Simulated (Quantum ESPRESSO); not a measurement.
## MgS: pressure against volume, fitted and tested on a withheld row

System: MgS, 1 Mg and 1 S in the cell, space group F-43m. From the study “MgS (F-43m): a mode Grüneisen parameter, worked out”.

Method: DFT LDA, scalar-relativistic, plane waves, PseudoDojo norm-conserving pseudopotentials (Quantum ESPRESSO 7.5). Settings shared by all rows: cutoff 92 Ry, 8×8×8 k-mesh, fixed occupations, SCF threshold 1.00e-12 Ry.

Each row is one run; the cell is scaled evenly and the fractional positions agree within 0.0002.

The table, with one value held back (times on 4 MPI ranks of Intel Xeon Platinum 8375C at 2.90GHz (Ice Lake), shared host):

```csv
volume (Å³/atom),pressure (GPa),time
20.594,4.304,6.6 s
21.251,?,9.9 s
21.909,-0.004,7.4 s
22.566,-1.713,7.3 s
23.223,-3.181,9.2 s
```

Q: What pressure should the row at volume = 21.251 Å³/atom hold? Fit a suitable law to the other rows.

**Law.** The bulk modulus is B = −dP/d ln V, and it changes with volume, so the pressure is fitted as a parabola in u = ln(V/21.909). In symbols, P = c0 + c1 u + c2 u², with pressure in GPa.

**Fit.** Least squares on 4 rows gives c0 = -1.8139e-4, c1 = -61.8242 and c2 = 124.449.

```csv
volume (Å³/atom),u,computed,fit,computed − fit
20.594,-0.061898,4.304,4.3034,0.0006
21.909,0,-0.004,-0.0002,-0.0038
22.566,0.029547,-1.713,-1.7182,0.0052
23.223,0.058246,-3.181,-3.1790,-0.0020
```

At V = 21.909, where u = 0, the slope gives B = −dP/d ln V = 61.8 GPa. The fit crosses zero pressure at u = -2.9e-6, V = 21.91 Å³/atom.

**Prediction.** At volume = 21.251 Å³/atom, u = -0.030494, so the law predicts 2.0008 GPa. The computed value is 1.986 GPa, 0.0148 below the prediction (0.7 % of it). The row lies between fitted rows, so this is an interpolation.

[Host names and launcher messages were left out of these logs when they were recorded.]

[Logs are printed without paths, hosts, clocks, repeated set-up lines and the standing remarks that a program may print on its own settings, such as how far it seeks lower states.]

[Hosts, paths, dates, database ids (printed as entryN), source tags and the programs' standing remarks are cut or masked in the printed files.]
